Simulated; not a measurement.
# Cu3Au (Pm-3m): phonon-mediated transition temperature, part 2 of 2

What Tc do the phonons of Cu3Au (Pm-3m) give, and how does it depend on μ*? The cell shown first is a relaxed one, from steps not shown here.

DFT PBE, scalar-relativistic, plane waves, PAW; PAW set soft_1.

So far, log mean phonon energy ħω_log (meV): step 2 (resistivity: q 2×2×2, k 6×6×6, scattering 8×8×8) 13.5.

## (3) Electron–phonon run: q 3×3×3, k 9×9×9, scattering 12×12×12

The next rung changes the q mesh, which sets the reach of the force constants and couplings; the k mesh of the density and its response; the scattering mesh, which samples the Fermi surface.

Input file input.yaml:

```yaml
crystal:
  lattice:
    - [3.7827407672, 0.0, 0.0]
    - [0.0, 3.7827407672, 0.0]
    - [0.0, 0.0, 3.7827407672]
  atoms:
    - { symbol: Cu, position: [0.0, 0.5, 0.5] }
    - { symbol: Cu, position: [0.5, 0.0, 0.5] }
    - { symbol: Cu, position: [0.5, 0.5, 0.0] }
    - { symbol: Au, position: [0.0, 0.0, 0.0] }
kpoints:
  mp_grid: { grid: [9, 9, 9] }
hamiltonian:
  xc: pbe
  pseudopotentials: { kind: paw, paw: { folder: soft_1 } }
scf:
  occupations: { method: methfessel_paxton, width: 0.2 }
output:
  eigenvalues: true
phonons:
  method: dfpt
  qmesh: [3, 3, 3]
  temperatures: { t_max: 1000, t_step: 50 }
  qpath:
    path:
      - [[0.0, 0.0, 0.0], [0.0, 0.5, 0.0], [0.5, 0.5, 0.0], [0.0, 0.0, 0.0], [0.5, 0.5, 0.5], [0.0, 0.5, 0.0]]
      - [[0.5, 0.5, 0.5], [0.5, 0.5, 0.0]]
    npoints: 10
  electrical_resistivity:
    mesh: [12, 12, 12]
    temperatures: [20.0, 50.0, 77.0, 100.0, 150.0, 200.0, 300.0, 400.0, 600.0, 800.0]
  superconductivity: { mesh: [12, 12, 12] }
```

Started as:

```
dft run input.yaml --threads 4 --pin off --max-ram 12288MiB --backend cpu --events-out ev --progress --plain --runs-dir out
```

Numbers of over 12 decimals in the logs are rounded to 6 here.

The program printed:

```text
[...]
Crystal: 4 atoms, lattice volume = 54.128 Å³
Basis set: ecut = 420 eV, 1021 PW (Γ), exchange–correlation on 54×54×54 points (8 copies of the dense FFT grid, shifted against one another)
Bands: 46, of which v1, the nominal top of the filled ones, is band 38 counted from 1 (37 counted from 0)
Symmetry: 48 space group operations
k-points: 35 of 729
[...]
SCF iter   1: F=—  HF=-33032.536569 eV  |F-HF|=—  |Δ(HF+E_count)|=         —  Δρ=1.87e-1  dr2=3.24e1  ethr=3.10e-3  ⟨swp⟩=5.0  Hψ=4967  notcnv=0  defer=1
[...]
SCF iter  13: F=-33026.936976 eV  HF=-33026.936976 eV  |F-HF|=7.28e-12  |Δ(HF+E_count)|=  7.28e-12  S|Δr|=    0.00e0  Δρ=7.08e-8  dr2=1.39e-12  ethr=1.00e-12  ⟨swp⟩=11.1  Hψ=7749  notcnv=0
SCF 1 converged in 13 iterations: F = -33026.936976 eV  dr2 = 1.39e-12
[...]
SCF iter   4: F=-33026.936976 eV  HF=-33026.936976 eV  |F-HF|=1.46e-11  |Δ(HF+E_count)|=  7.28e-12  S|Δr|=    0.00e0  Δρ=1.17e-7  dr2=3.90e-12  ethr=1.00e-12  ⟨swp⟩=3.2  Hψ=3768  notcnv=0
SCF 2 converged in 4 iterations: F = -33026.936976 eV  dr2 = 3.90e-12
[...]
NSCF: frozen V_eff on 35 k-points
[...]
SCF iter   1: F=—  HF=-33032.536569 eV  |F-HF|=—  |Δ(HF+E_count)|=         —  Δρ=1.87e-1  dr2=3.24e1  ethr=3.10e-3  ⟨swp⟩=5.0  Hψ=4967  notcnv=0  defer=1
[...]
SCF iter  13: F=-33026.936976 eV  HF=-33026.936976 eV  |F-HF|=7.28e-12  |Δ(HF+E_count)|=  7.28e-12  S|Δr|=    0.00e0  Δρ=7.12e-8  dr2=1.41e-12  ethr=1.00e-12  ⟨swp⟩=2.3  Hψ=3113  notcnv=0
SCF 3 converged in 13 iterations: F = -33026.936976 eV  dr2 = 1.41e-12
[...]
SCF converged after 13 iterations
[...]
Free energy (F): -33026.936976 eV
[...]
Internal energy: -33026.940453 eV  (E = F + TS)
E sigma→0 (E₀):  -33026.937845 eV
Entropy (-TS):   0.003477 eV (0.869 meV/atom)
Fermi energy:    17.106114 eV
[...]
--- Band table (eV; the first three rows and the last of 35) ---
  k-point 0: bands = [... 34 lower, 15.7759, 15.7759, 15.7759, 18.3949, 18.3949, 18.3949, 22.9331, 24.4012, ... 4 higher]
  k-point 1: bands = [... 34 lower, 15.6430, 15.6578, 15.7758, 17.5689, 18.8274, 18.8274, 23.2741, 24.3562, ... 4 higher]
  k-point 2: bands = [... 34 lower, 15.4624, 15.6580, 15.7754, 16.0790, 19.8103, 19.8103, 23.5821, 24.2327, ... 4 higher]
  k-point 34: bands = [... 34 lower, 15.5669, 15.5669, 15.5936, 16.5647, 16.5647, 16.5936, 19.8117, 21.2003, ... 4 higher]
[...]
ASR residual: 3.956e-5 → 0.000e0 eV/Å²; symmetrization residual: 1.188e-7 eV/Å²
  ASR residual per site (eV/Å²): 2.71e-5 2.71e-5 2.71e-5 3.96e-5
[...]
--- Phonons (arbitrary-q DFPT): 4 irreducible q on the 3×3×3 mesh ---
[...]
interpolated dispersion: 62 rows × 12 modes
[...]
--- Electrical resistivity: potentials and phonons of a 3×3×3 supercell ---
[...]
at the Fermi level of each mesh (of a tensor a third of its trace):
[...]
12×12×12                     0.5326              5.7121    0.1422    0.1507          13.302
          6×6×6                     0.7733              4.8264    0.1832    0.2271          13.840
          3×3×3                     1.8268              6.1145    0.3332    0.5073          14.882
  resistivity on the deck's mesh, µΩ·cm:
[...]
20.00     1.5520e-2              no     1.5520e-2     1.5520e-2     1.5520e-2       2.7928e-2         1.7991e-2
     50.00     3.4600e-1              no     3.4600e-1     3.4600e-1     3.4600e-1       4.3435e-1         3.4888e-1
     77.00     8.7216e-1              no     8.7216e-1     8.7216e-1     8.7216e-1       9.8476e-1         8.7401e-1
    100.00      1.3516e0              no      1.3516e0      1.3516e0      1.3516e0        1.4723e0          1.3568e0
    150.00      2.3660e0              no      2.3660e0      2.3660e0      2.3660e0        2.5124e0          2.3823e0
    200.00      3.3423e0              no      3.3423e0      3.3423e0      3.3423e0        3.5281e0          3.3698e0
    300.00      5.2587e0              no      5.2587e0      5.2587e0      5.2587e0        5.5394e0          5.3060e0
    400.00      7.1623e0              no      7.1623e0      7.1623e0      7.1623e0        7.5429e0          7.2271e0
    600.00      1.0885e1              no      1.0885e1      1.0885e1      1.0885e1        1.1474e1          1.0985e1
    800.00      1.4431e1              no      1.4431e1      1.4431e1      1.4431e1        1.5259e1          1.4575e1
[...]
Hall coefficient in a weak field at 20 K (a third of the trace): 5.439e-11 m³/C (as a tensor it moves by 12.1 % between the two finest meshes); by each state's relaxation time: 6.732e-11 m³/C; by a constant relaxation time: (none: it, or that of a finer mesh, parts from a neighbouring mesh's by over half of the finer one's)
[...]
vibrations of 27 cells: unjudged by the run; compare a larger repeat
[...]
--- Superconductivity: potentials and phonons of a 3×3×3 supercell ---
           mesh         λ    ħω_log (meV)  μ* declared at (meV)
       12×12×12    0.1422          13.302               15.585
          6×6×6    0.1832          13.840               15.815
          3×3×3    0.3332          14.882               16.664
  λ by the species' shares of the modes' patterns: Cu 0.0980, Au 0.0442
[...]
0.08      0.000         0.000    none_found    none_found    none_found    none_found     none_found
      0.10      0.000         0.000    none_found    none_found    none_found    none_found     none_found
      0.12      0.000         0.000    none_found    none_found    none_found    none_found     none_found
      0.13      0.000         0.000    none_found    none_found    none_found    none_found     none_found
      0.14          -             -    none_found    none_found    none_found    none_found     none_found
      0.16          -             -    none_found    none_found    none_found    none_found     none_found
      0.20          -             -    none_found    none_found    none_found    none_found     none_found
  none_found: no transition down to 0.1 K
[...]
vibrations of 27 cells: unjudged by the run; compare a larger repeat
[...]
```

Run time: 13 min. Hardware: 4 threads of Intel Xeon Platinum 8488C (Sapphire Rapids), shared host; peak memory 8.2 GiB.

This step gave:

```
zero point energy                                 : 0.1005 eV/cell
highest frequency, solved or plainly interpolated : 216.9 cm⁻¹
Debye temperature (second moment)                 : 266 K
resistivity at 300 K                              : 5.259 μΩ cm
coupling constant λ                               : 0.1422
density of states at the Fermi level              : 0.5326 states/eV a spin and cell
log mean phonon energy ħω_log                     : 13.3 meV
transport coupling constant λ_tr                  : 0.1507, 0.1507, 0.1507 (xx, yy, zz)
Drude plasma energy                               : 5.712, 5.712, 5.712 eV (xx, yy, zz)
resistivity times mean free path                  : 13.94, 13.94, 13.94 × 10⁻¹⁶ Ω m² (xx, yy, zz)
second-moment phonon energy ħω₂                   : 15.59 meV
```

An empty cell: under 1 mK by a formula, or no transition down to the floor of the Eliashberg search. Transition temperatures:

```csv
μ*,McMillan Tc (K),Allen–Dynes Tc (K)
0.08,-,-
0.1,-,-
0.12,-,-
0.13,-,-
0.14,-,-
0.16,-,-
0.2,-,-
```

The Eliashberg function α²F has structure finer than the step of the table below, so its rows give means over 1 meV, whole bins alone (the curve runs from 0.105 to 26.9 meV). Peaks (meV: height): α²F 8.7: 0.0627, 12.3: 0.144, 17.8: 0.0621, 18.4: 0.0798, 20.1: 0.158, 24.1: 0.109; α²F tr 8.5: 0.0806, 12.3: 0.143, 17.8: 0.065, 18.6: 0.0835, 20.1: 0.184, 24.1: 0.0973.

Table of Eliashberg function α²F by phonon energy; means over each step:

```csv
phonon energy (meV),α²F,α²F tr
1,2.4e-5,0
2,5.7e-4,2.5e-4
3,0.00156,8.2e-4
4,0.00286,0.00184
5,0.00440,0.00342
6,0.00684,0.00623
7,0.0109,0.0116
8,0.0293,0.0377
9,0.0530,0.0658
10,0.0386,0.0512
11,0.0473,0.0558
12,0.115,0.121
13,0.0879,0.0911
14,0.0471,0.0523
15,0.0171,0.0150
16,0.0158,0.0129
17,0.0340,0.0389
18,0.0534,0.0560
19,0.0643,0.0688
20,0.109,0.117
21,0.0629,0.0574
22,0.0134,0.0105
23,0.0605,0.0495
24,0.0964,0.0860
25,0.0432,0.0424
26,0.0157,0.0187
```

The Eliashberg function α²F has structure finer than the step of the table below, so its rows give means over 0.5 meV, whole bins alone (the curve runs from 0.105 to 26.9 meV). Peaks (meV: height): α²F 8.75: 0.0627, 12.33: 0.144, 17.81: 0.0621, 18.44: 0.0798, 20.13: 0.158, 24.13: 0.109; Cu 12.33: 0.0724, 17.81: 0.0603, 18.44: 0.0779, 20.13: 0.155, 24.13: 0.0928; Au 8.75: 0.0447, 12.33: 0.0712, 24.13: 0.0161.

Eliashberg function α²F against phonon energy; means over each step:

```csv
phonon energy (meV),α²F,Cu,Au
1.0,9.1e-6,0,0
1.5,1.0e-4,1.7e-5,5.5e-5
2.0,6.4e-4,2.9e-4,3.2e-4
2.5,0.00103,5.2e-4,5.5e-4
3.0,0.00157,7.7e-4,8.0e-4
3.5,0.00217,0.00105,0.00113
4.0,0.00292,0.00138,0.00152
4.5,0.00338,0.00160,0.00178
5.0,0.00436,0.00206,0.00231
5.5,0.00562,0.00260,0.00305
6.0,0.00679,0.00309,0.00370
6.5,0.00830,0.00364,0.00461
7.0,0.0107,0.00457,0.00610
7.5,0.0149,0.00605,0.00880
8.0,0.0266,0.00918,0.0174
8.5,0.0538,0.0159,0.0379
9.0,0.0553,0.0159,0.0394
9.5,0.0387,0.0132,0.0256
10.0,0.0396,0.0215,0.0182
10.5,0.0381,0.0237,0.0144
11.0,0.0451,0.0284,0.0168
11.5,0.0760,0.0420,0.0340
12.0,0.121,0.0617,0.0591
12.5,0.117,0.0661,0.0511
13.0,0.0839,0.0608,0.0231
13.5,0.0759,0.0603,0.0156
14.0,0.0450,0.0375,0.00746
14.5,0.0229,0.0204,0.00253
15.0,0.0165,0.0156,9.2e-4
15.5,0.0152,0.0144,8.5e-4
16.0,0.0159,0.0145,0.00135
16.5,0.0180,0.0166,0.00150
17.0,0.0340,0.0325,0.00151
17.5,0.0521,0.0504,0.00171
18.0,0.0464,0.0452,0.00126
18.5,0.0705,0.0689,0.00161
19.0,0.0557,0.0545,0.00115
19.5,0.0789,0.0770,0.00189
20.0,0.117,0.114,0.00235
20.5,0.103,0.0997,0.00278
21.0,0.0645,0.0611,0.00333
21.5,0.0216,0.0197,0.00186
22.0,0.00705,0.00636,6.8e-4
22.5,0.0344,0.0307,0.00372
23.0,0.0604,0.0533,0.00703
23.5,0.0839,0.0721,0.0118
24.0,0.101,0.0863,0.0150
24.5,0.0811,0.0686,0.0125
25.0,0.0398,0.0331,0.00674
25.5,0.0235,0.0193,0.00421
26.0,0.0157,0.0127,0.00300
26.5,0.00836,0.00666,0.00170
```

## (4) Outcome

| Quantity | Value |
| --- | --- |
| meshes | q 3×3×3, k 9×9×9, scattering 12×12×12 |
| coupling constant λ | 0.142 |
| log mean phonon energy ħω_log | 13.3 meV |

In words: In the last run (PBE, q 3×3×3, k 9×9×9, scattering 12×12×12), with λ = 0.14 and ħω_log = 13.3 meV, Tc at μ* = 0.13 is under 1 mK by the formulas. In that run Allen and Dynes's formula gives no transition above 0.05 K at μ* = 0.10 or more. By the run's own test λ is not converged in the fine mesh: it moves by 29 % between the two finest. The run's transport test calls it not converged in the mesh; ρ(300 K) moves by 91 % in the component that moves most. Over the runs, λ takes the values 0.180 and 0.142, in the order shown. No spin–orbit coupling, which matters for Au. μ* is a typed number, phonons are harmonic, and spin fluctuations are left out; with λ this near or under μ*(1 + 0.62 λ), the formulas give Tc only to its order of magnitude, or none.

[Logs are printed without paths, hosts, clocks, repeated set-up lines and the standing remarks that a program may print on its own settings, such as how far it seeks lower states.]

[Hosts, paths, dates, database ids (printed as entryN), source tags and the programs' standing remarks are cut or masked in the printed files.]
